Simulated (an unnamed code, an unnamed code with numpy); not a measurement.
Records of electronic-structure calculations.

```cif
data_batio3
_symmetry_space_group_name_H-M 'Amm2'
_symmetry_Int_Tables_number 38
_cell_length_a 3.9498
_cell_length_b 5.6572
_cell_length_c 5.6778
_cell_angle_alpha 90.000
_cell_angle_beta 90.000
_cell_angle_gamma 90.000
_cell_volume 126.87
loop_
_atom_site_label
_atom_site_type_symbol
_atom_site_symmetry_multiplicity
_atom_site_Wyckoff_symbol
_atom_site_fract_x
_atom_site_fract_y
_atom_site_fract_z
_atom_site_occupancy
Ba1 Ba 2 a 0.00000 0.50000 0.50706 1
Ti1 Ti 2 b 0.50000 0.50000 0.01988 1
O1 O 2 a 0.00000 0.50000 0.99140 1
O2 O 4 e 0.50000 0.25445 0.23927 1
_calc_subject 'Band extrema and thermoelectric coefficients of BaTiO3 (Barioperovskite)'
_calc_method 'DFT PBEsol, scalar-relativistic, plane waves, PAW; PAW set soft_1'
_calc_program 'unnamed code and the unnamed code with numpy post-processing'
_calc_settings_of_one_run 'cutoff 600 eV, 6×6×6 k-mesh, fixed occupations, PAW set soft 1'
_calc_cost '5 runs, 40 s in all on 8 threads of Arm Neoverse V2, shared host (the runs of this entry)'
_calc_notes 'At 300 K and 1e18 cm⁻³ the electrons give a Lorenz number of 2.24e-8 V²/K², against 1.86e-8 for one parabolic band: non-parabolic or further bands raise it, and so does an edge that the interpolation resolves poorly, so the value is rough. Semilocal functionals usually give gaps that are too small, and light masses that are too light along with them. Spin–orbit coupling is left out, which can shift and split bands of the heavier elements. A zone-centre mode is imaginary: this structure is unstable and would distort.'
_calc_gap '2.150 eV, indirect'
_calc_valence_band_maximum 'T'
_calc_conduction_band_minimum 'Γ'
_calc_electron_masses_m '0.465, 0.768, 1.14'
_calc_hole_masses_along_100_from_the_top_branch_down_m '0.847, 0.847'
_calc_hole_masses_along_001_from_the_top_branch_down_m '2.49, 1.11'
_calc_seebeck_coefficient_at_300_k_n_type_1e19_cm_minus3_x_y_z '-293, -325, -291 µV/K'
_calc_seebeck_coefficient_at_300_k_p_type_1e19_cm_minus3_x_y_z '503, 519, 523 µV/K'
```

[Launcher and loader lines and one remark on files are left out of these logs.]

[Logs are printed without paths, hosts, clocks, repeated set-up lines and the standing remarks that a program may print on its own settings, such as how far it seeks lower states.]

[Hosts, paths, dates, database ids (printed as entryN), source tags and the programs' standing remarks are cut or masked in the printed files.]
